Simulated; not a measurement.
# Rb2S3 (Cmc2_1) (80 atoms) under strain

Aim: relax Rb2S3 (Cmc2_1) (80 atoms), then change its volume and shape to read moduli from the stress.

Method: Kohn-Sham DFT, RPBE, PAW (set soft_2), plane waves.

### 1. Starting point

The cell holds 80 atoms: 32 Rb and 48 S. Cell: a = 15.026 Å, b = 10.375 Å, c = 15.538 Å, α = 90.0°, β = 90.0°, γ = 90.0°. It derives from Rb2S3 (Cmc2_1), repeated 2×1×2. Rb2S3, space group Cmc2_1, structure from the Crystallography Open Database, 2 x 1 x 2 conventional cells; every coordinate displaced by a Gaussian of 0.06 Å.

Limits known from the start: Sampling is at Γ alone.

### 2. Single point at the start

The forces at the start show how far the geometry lies from a minimum of this functional.

The input, input.yaml:

```yaml
crystal:
  lattice:
    - [15.026, 0.0, 0.0]
    - [0.0, 10.375, 0.0]
    - [0.0, 0.0, 15.538]
  atoms:
    - { symbol: Rb, position: [0.25429, 0.93322, 0.15885] }
    - { symbol: Rb, position: [0.25101, 0.08149, 0.41085] }
    - { symbol: Rb, position: [0.99991, 0.42817, 0.15971] }
    - { symbol: Rb, position: [0.00043, 0.56898, 0.40661] }
    - { symbol: Rb, position: [0.25594, 0.40506, 0.02055] }
    - { symbol: Rb, position: [0.24666, 0.61709, 0.27108] }
    - { symbol: Rb, position: [0.99718, 0.90139, 0.02487] }
    - { symbol: Rb, position: [0.99506, 0.09269, 0.26832] }
    - { symbol: S, position: [0.11243, 0.15492, 0.07521] }
    - { symbol: S, position: [0.38665, 0.8513, 0.32978] }
    - { symbol: S, position: [0.1058, 0.83486, 0.31899] }
    - { symbol: S, position: [0.38886, 0.15292, 0.06861] }
    - { symbol: S, position: [0.35856, 0.65262, 0.07784] }
    - { symbol: S, position: [0.14601, 0.33784, 0.33096] }
    - { symbol: S, position: [0.36781, 0.35473, 0.32414] }
    - { symbol: S, position: [0.13509, 0.65975, 0.07037] }
    - { symbol: S, position: [0.25555, 0.7136, 0.99825] }
    - { symbol: S, position: [0.25479, 0.2986, 0.24655] }
    - { symbol: S, position: [0.00703, 0.19756, 0.99839] }
    - { symbol: S, position: [0.01097, 0.79251, 0.245] }
    - { symbol: Rb, position: [0.25241, 0.93208, 0.65568] }
    - { symbol: Rb, position: [0.25135, 0.06946, 0.91427] }
    - { symbol: Rb, position: [0.99742, 0.41717, 0.66248] }
    - { symbol: Rb, position: [0.99216, 0.5661, 0.91384] }
    - { symbol: Rb, position: [0.25273, 0.39113, 0.5224] }
    - { symbol: Rb, position: [0.24837, 0.59729, 0.77573] }
    - { symbol: Rb, position: [0.00108, 0.89261, 0.52568] }
    - { symbol: Rb, position: [0.00866, 0.10343, 0.77738] }
    - { symbol: S, position: [0.11391, 0.15543, 0.57329] }
    - { symbol: S, position: [0.38901, 0.85132, 0.8211] }
    - { symbol: S, position: [0.11236, 0.83535, 0.82907] }
    - { symbol: S, position: [0.38187, 0.17423, 0.57118] }
    - { symbol: S, position: [0.35974, 0.6635, 0.57562] }
    - { symbol: S, position: [0.14202, 0.34222, 0.82307] }
    - { symbol: S, position: [0.3619, 0.34124, 0.82178] }
    - { symbol: S, position: [0.12947, 0.66909, 0.57939] }
    - { symbol: S, position: [0.2455, 0.70791, 0.49963] }
    - { symbol: S, position: [0.25228, 0.29881, 0.74783] }
    - { symbol: S, position: [0.99833, 0.20417, 0.50126] }
    - { symbol: S, position: [0.00374, 0.79656, 0.73709] }
    - { symbol: Rb, position: [0.74987, 0.93507, 0.15881] }
    - { symbol: Rb, position: [0.75283, 0.06419, 0.41097] }
    - { symbol: Rb, position: [0.50001, 0.43077, 0.15495] }
    - { symbol: Rb, position: [0.49797, 0.57049, 0.40648] }
    - { symbol: Rb, position: [0.75049, 0.39151, 0.02224] }
    - { symbol: Rb, position: [0.75847, 0.61005, 0.26622] }
    - { symbol: Rb, position: [0.50033, 0.89063, 0.02442] }
    - { symbol: Rb, position: [0.49793, 0.10735, 0.26712] }
    - { symbol: S, position: [0.6066, 0.16875, 0.07256] }
    - { symbol: S, position: [0.89081, 0.83244, 0.32674] }
    - { symbol: S, position: [0.6123, 0.84921, 0.32379] }
    - { symbol: S, position: [0.88766, 0.16406, 0.07727] }
    - { symbol: S, position: [0.85957, 0.66807, 0.06998] }
    - { symbol: S, position: [0.63518, 0.33076, 0.32714] }
    - { symbol: S, position: [0.8623, 0.34274, 0.33167] }
    - { symbol: S, position: [0.6385, 0.65592, 0.08432] }
    - { symbol: S, position: [0.74568, 0.70352, 0.0042] }
    - { symbol: S, position: [0.75143, 0.2933, 0.2508] }
    - { symbol: S, position: [0.49656, 0.21242, 0.99436] }
    - { symbol: S, position: [0.49595, 0.80121, 0.25598] }
    - { symbol: Rb, position: [0.74865, 0.93337, 0.66053] }
    - { symbol: Rb, position: [0.74881, 0.07746, 0.90975] }
    - { symbol: Rb, position: [0.50334, 0.43866, 0.65212] }
    - { symbol: Rb, position: [0.50203, 0.56427, 0.89936] }
    - { symbol: Rb, position: [0.75468, 0.3901, 0.52004] }
    - { symbol: Rb, position: [0.74753, 0.60747, 0.77567] }
    - { symbol: Rb, position: [0.50364, 0.88799, 0.5197] }
    - { symbol: Rb, position: [0.49925, 0.09477, 0.76755] }
    - { symbol: S, position: [0.61342, 0.15584, 0.57047] }
    - { symbol: S, position: [0.89117, 0.83849, 0.82115] }
    - { symbol: S, position: [0.61512, 0.8345, 0.82696] }
    - { symbol: S, position: [0.89068, 0.1645, 0.5782] }
    - { symbol: S, position: [0.8625, 0.66071, 0.57351] }
    - { symbol: S, position: [0.63627, 0.33658, 0.82539] }
    - { symbol: S, position: [0.85915, 0.33758, 0.82576] }
    - { symbol: S, position: [0.63709, 0.66212, 0.57927] }
    - { symbol: S, position: [0.74727, 0.70605, 0.50851] }
    - { symbol: S, position: [0.75725, 0.29718, 0.74788] }
    - { symbol: S, position: [0.49516, 0.21321, 0.49735] }
    - { symbol: S, position: [0.50507, 0.79353, 0.75301] }
kpoints:
  mp_grid: { grid: [1, 1, 1] }
hamiltonian:
  xc: rpbe
scf:
  occupations: { method: gaussian, width: 0.05 }
output:
  forces: true
```

Run with:

```sh
$ dft run input.yaml --threads 4 --pin off --max-ram 8192MiB --backend cpu --events-out ev --progress --plain --runs-dir out
```

Numbers of over 12 decimals in the logs are rounded to 6 here.

The program printed:

```text
[...]
Pseudopotentials: kind: paw
Pseudopotential: Rb, paw, valence charge 9, recommended cutoff 420 eV (normal), Rb.paw
Pseudopotential: S, paw, valence charge 6, recommended cutoff 420 eV (normal), S.paw
[... 5 lines on functional and potentials left out ...]
Crystal: 80 atoms, lattice volume = 2422.293 Å³
Basis set: ecut = 420 eV, 47323 PW (Γ), exchange–correlation on 216×144×216 points (8 copies of the dense FFT grid, shifted against one another)
Bands: 368, of which v1, the nominal top of the filled ones, is band 288 counted from 1 (287 counted from 0)
Symmetry: 1 space group operations
Space group: P1 (ITA 1), of the structure as read, at distance tolerance 1.3e-4 Å
k-points: 1
[... 7 lines on functional and potentials left out ...]
Initial density: superposition of atomic densities (neutral atoms: chi_scale 0, normalization atom), corrected by the library's trained network
Initial wavefunctions: pseudopotential atomic-orbital guess
[...]
SCF iter   1: F=—  HF=-148296.975158 eV  |F-HF|=—  |Δ(HF+E_count)|=         —  Δρ=2.70e-3  dr2=2.22e-1  ethr=1.77e-3  ⟨swp⟩=6.0  Hψ=1590  notcnv=0  defer=46
preconditioner: auto → Resta (q_TF=auto, 2.147 Å⁻¹)  ε∞=3.2  [insulator: Δε(μ)=1.299 eV  Ē_g=11.439 eV  σ=0.050 eV  W_gap=1.00  n_scr=402 (ndim 8)  ℏωp=17.1 eV  f_vac=0.023  D(μ)=0.00/eV (n_scr^D=0)  ε∞_Penn≈3.2]
SCF iter   2: F=—  HF=-148296.965166 eV  |F-HF|=—  |Δ(HF+E_count)|=   9.99e-3  Δρ=1.52e-3  dr2=6.46e-2  ethr=3.86e-5  ⟨swp⟩=2.0  Hψ=533  notcnv=0  defer=51
SCF iter   3: F=—  HF=-148296.986259 eV  |F-HF|=—  |Δ(HF+E_count)|=   2.11e-2  Δρ=3.69e-4  dr2=6.93e-3  ethr=1.12e-5  ⟨swp⟩=2.0  Hψ=411  notcnv=0  defer=16
automatic band count: iteration 3 solves 333 bands in place of 368: the levels show a gap, and the empty bands left out lie too high to hold charge; the band table lists the bands solved (type scf.n_extra_bands for more)
SCF iter   4: F=—  HF=-148296.988256 eV  |F-HF|=—  |Δ(HF+E_count)|=   2.00e-3  Δρ=1.22e-4  dr2=6.34e-4  ethr=1.20e-6  ⟨swp⟩=2.0  Hψ=524  notcnv=0  defer=16
SCF iter   5: F=—  HF=-148296.989244 eV  |F-HF|=—  |Δ(HF+E_count)|=   9.88e-4  Δρ=4.79e-5  dr2=8.42e-5  ethr=1.10e-7  ⟨swp⟩=2.0  Hψ=550  notcnv=0  defer=16
SCF iter   6: F=—  HF=-148296.991572 eV  |F-HF|=—  |Δ(HF+E_count)|=   2.33e-3  Δρ=1.89e-5  dr2=1.85e-5  ethr=1.46e-8  ⟨swp⟩=2.0  Hψ=587  notcnv=0  defer=39
SCF iter   7: F=—  HF=-148296.991592 eV  |F-HF|=—  |Δ(HF+E_count)|=   2.01e-5  Δρ=5.49e-6  dr2=9.67e-7  ethr=3.22e-9  ⟨swp⟩=2.0  Hψ=534  notcnv=0  defer=39
SCF iter   8: F=—  HF=-148296.991596 eV  |F-HF|=—  |Δ(HF+E_count)|=   3.95e-6  Δρ=2.23e-6  dr2=2.62e-7  ethr=1.68e-10  ⟨swp⟩=2.0  Hψ=550  notcnv=0  defer=39
SCF iter   9: F=-148296.991597 eV  HF=-148296.991597 eV  |F-HF|=1.80e-8  |Δ(HF+E_count)|=   2.96e-7  Δρ=7.43e-7  dr2=2.66e-8  ethr=1.74e-11  ⟨swp⟩=4.0  Hψ=1025  notcnv=0
SCF 1 converged in 9 iterations: F = -148296.991597 eV  dr2 = 2.66e-8
[...]
SCF converged after 9 iterations
Free energy (F): -148296.991597 eV
Harris-Foulkes:  -148296.991597 eV  (|F-HF|=1.80e-8)
Internal energy: -148296.991597 eV  (E = F + TS)
E sigma→0 (E₀):  -148296.991597 eV
Fermi energy:    5.335442 eV
--- Per-component energies (eV) ---
[...]
Σ components = -148296.991597   (vs F -148296.991597, Δ=0.00e0)
--- Forces (eV/Å), atoms counted from 1 ---
  atom   1  Rb    -0.03790448    -0.02875576    -0.01203796
  atom   2  Rb    -0.01228622    -0.14592324    -0.18301117
  atom   3  Rb     0.05182834    -0.04242818     0.03106090
  atom   4  Rb     0.02728374     0.01814645     0.08293141
[...]
atom  80  S     -0.62079873    -0.15180771    -0.37344001
  max |Σ_I F_I| component: 6.11e-5 eV/Å
```

Wall time 15 s (4 threads of Intel Xeon Platinum 8488C (Sapphire Rapids), shared host); peak memory 2.7 GiB; 51 s of CPU time.

In the SCF lines HF is the Harris–Foulkes energy and dr2 the Hartree energy of the density residual, in eV; the loop may stop once dr2 is under the threshold and the program's other checks hold. Hψ counts applications of the Hamiltonian.

The r.m.s. force at the start is 0.56 eV/Å.

### 3. Cell and atoms relaxed

Cell and atoms are freed together, to release stress as well as forces.

The input, input.yaml:

```yaml
crystal:
  lattice:
    - [15.026, 0.0, 0.0]
    - [0.0, 10.375, 0.0]
    - [0.0, 0.0, 15.538]
  atoms:
    [... the 80 atom lines of step 2 ...]
kpoints:
  mp_grid: { grid: [1, 1, 1] }
hamiltonian:
  xc: rpbe
scf:
  occupations: { method: gaussian, width: 0.05 }
output:
  forces: true
relax:
  f_tol: 0.05
  max_steps: 150
  cell: {}
```

The program printed:

```text
[...]
Crystal: 80 atoms, lattice volume = 2422.293 Å³
Basis set: ecut = 420 eV, 47323 PW (Γ), exchange–correlation on 216×144×216 points (8 copies of the dense FFT grid, shifted against one another)
Bands: 368, of which v1, the nominal top of the filled ones, is band 288 counted from 1 (287 counted from 0)
Symmetry: 1 space group operations
[...]
k-points: 1
[...]
SCF iter   1: F=—  HF=-148296.975158 eV  |F-HF|=—  |Δ(HF+E_count)|=         —  Δρ=2.70e-3  dr2=2.22e-1  ethr=1.77e-3  ⟨swp⟩=6.0  Hψ=1590  notcnv=0  defer=46
[...]
SCF iter   8: F=—  HF=-148296.991596 eV  |F-HF|=—  |Δ(HF+E_count)|=   3.97e-6  Δρ=2.23e-6  dr2=2.62e-7  ethr=1.69e-10  ⟨swp⟩=2.0  Hψ=550  notcnv=0  defer=74
SCF iter   9: F=-148296.991597 eV  HF=-148296.991597 eV  |F-HF|=1.76e-8  |Δ(HF+E_count)|=   3.00e-7  Δρ=7.46e-7  dr2=2.69e-8  ethr=1.74e-11  ⟨swp⟩=4.0  Hψ=1060  notcnv=0
SCF 1 converged in 9 iterations: F = -148296.991597 eV  dr2 = 2.69e-8
[...]
relax step   1: F+E_penalty+E_count = -148296.99159665 eV  Δ(F+E_penalty+E_count) = +0.000e0 eV  max|allowed force component| = 3.988e0 eV/Å  Δτ_max = 0.0000 Å  P = +2.777 GPa  Ω = 2422.293 Å³  (9 SCF iters, dr2 threshold 1.00e-7 eV, accepted)
[...]
relax step   2: F+E_penalty+E_count = -148301.09995631 eV  Δ(F+E_penalty+E_count) = -4.108e0 eV  max|allowed force component| = 1.263e0 eV/Å  Δτ_max = 0.1929 Å  P = +0.702 GPa  Ω = 2682.595 Å³  energy of the carried Pulay correction = -4.308e-3 eV  (8 SCF iters, dr2 threshold 8.00e-6 eV, accepted)
[...]
relax step   3: F+E_penalty+E_count = -148301.96080265 eV  Δ(F+E_penalty+E_count) = -8.608e-1 eV  max|allowed force component| = 1.906e-1 eV/Å  Δτ_max = 0.1330 Å  P = +0.048 GPa  Ω = 2865.916 Å³  energy of the carried Pulay correction = -7.089e-3 eV  (7 SCF iters, dr2 threshold 8.00e-6 eV, accepted)
[...]
relax step   4: F+E_penalty+E_count = -148301.99809267 eV  Δ(F+E_penalty+E_count) = -3.729e-2 eV  max|allowed force component| = 1.441e-2 eV/Å  Δτ_max = 0.0551 Å  P = -0.022 GPa  Ω = 2889.835 Å³  energy of the carried Pulay correction = -7.438e-3 eV  (7 SCF iters, dr2 threshold 2.27e-6 eV, accepted)
[...]
relax step   5: F+E_penalty+E_count = -148302.01828129 eV  Δ(F+E_penalty+E_count) = -2.019e-2 eV  max|allowed force component| = 1.529e-2 eV/Å  Δτ_max = 0.0000 Å  P = -0.011 GPa  Ω = 2889.835 Å³  stress off target by 2.96e-2 GPa  SCF on the basis re-selected at this cell (its energy is not comparable with the rows above)  (7 SCF iters)
basis re-selected at this cell: Δ(F+E_penalty+E_count) = -2.019e-2 eV, ΔP = +0.012 GPa vs the last step (what re-selecting the basis moved, of the pressure what is left beyond the Pulay correction that the steps carried, after the strain that the cell walked since its last selection, [...]
SCF converged after 7 iterations
Free energy (F): -148302.018281 eV
[...]
Internal energy: -148302.018281 eV  (E = F + TS)
E sigma→0 (E₀):  -148302.018281 eV
Fermi energy:    4.129173 eV
[...]
Σ components = -148302.018281   (vs F -148302.018281, Δ=0.00e0)
--- Forces (eV/Å), atoms counted from 1 ---
  atom   1  Rb    -0.00140655    -0.00285602    -0.00485395
  atom   2  Rb    -0.00054497     0.00184949    -0.00248931
  atom   3  Rb    -0.00030720    -0.00676198    -0.00559326
  atom   4  Rb     0.00057204     0.00040751     0.00025654
[...]
atom  80  S      0.00152181     0.00017020     0.00331337
  max |Σ_I F_I| component: 3.62e-5 eV/Å
--- Stress (GPa, compression-positive) ---
       -0.029513      -0.001222      -0.000702
       -0.001222      -0.015588       0.000051
       -0.000702       0.000051       0.013581
  P = ⅓ Tr σ = -0.0105 GPa (-0.105 kbar)
--- Relaxed structure (4 steps of the walk, 4 accepted, 1 SCFs on fresh bases) ---
  F+E_penalty+E_count = -148302.01828129 eV   max|allowed force component| = 1.529e-2 eV/Å   (the final SCF, on the basis selected at the relaxed cell)
  cell:  # Å, volume = 2889.8353 Å³
    - [15.700212, 0.00206406, 0.001461]
    - [0.00142517, 10.921655, 0.000244738]
    - [0.00151079, 0.000366528, 16.853073]
  atoms:
    - { symbol: Rb, position: [0.250581, 0.919457, 0.154265] }
    - { symbol: Rb, position: [0.250650, 0.082191, 0.404189] }
    - { symbol: Rb, position: [1.000513, 0.419674, 0.154447] }
    - { symbol: Rb, position: [0.000371932, 0.582346, 0.404123] }
[...]
- { symbol: S, position: [0.500398, 0.803040, 0.756474] }
```

It took 63 s on 4 threads; peak memory 3.1 GiB.

The relaxation converged after 4 steps, with a largest force component of 0.015 eV/Å.

[end of part 1 of 3]

[Logs are printed without paths, hosts, clocks, repeated set-up lines and the standing remarks that a program may print on its own settings, such as how far it seeks lower states.]

[Hosts, paths, dates, database ids (printed as entryN), source tags and the programs' standing remarks are cut or masked in the printed files.]
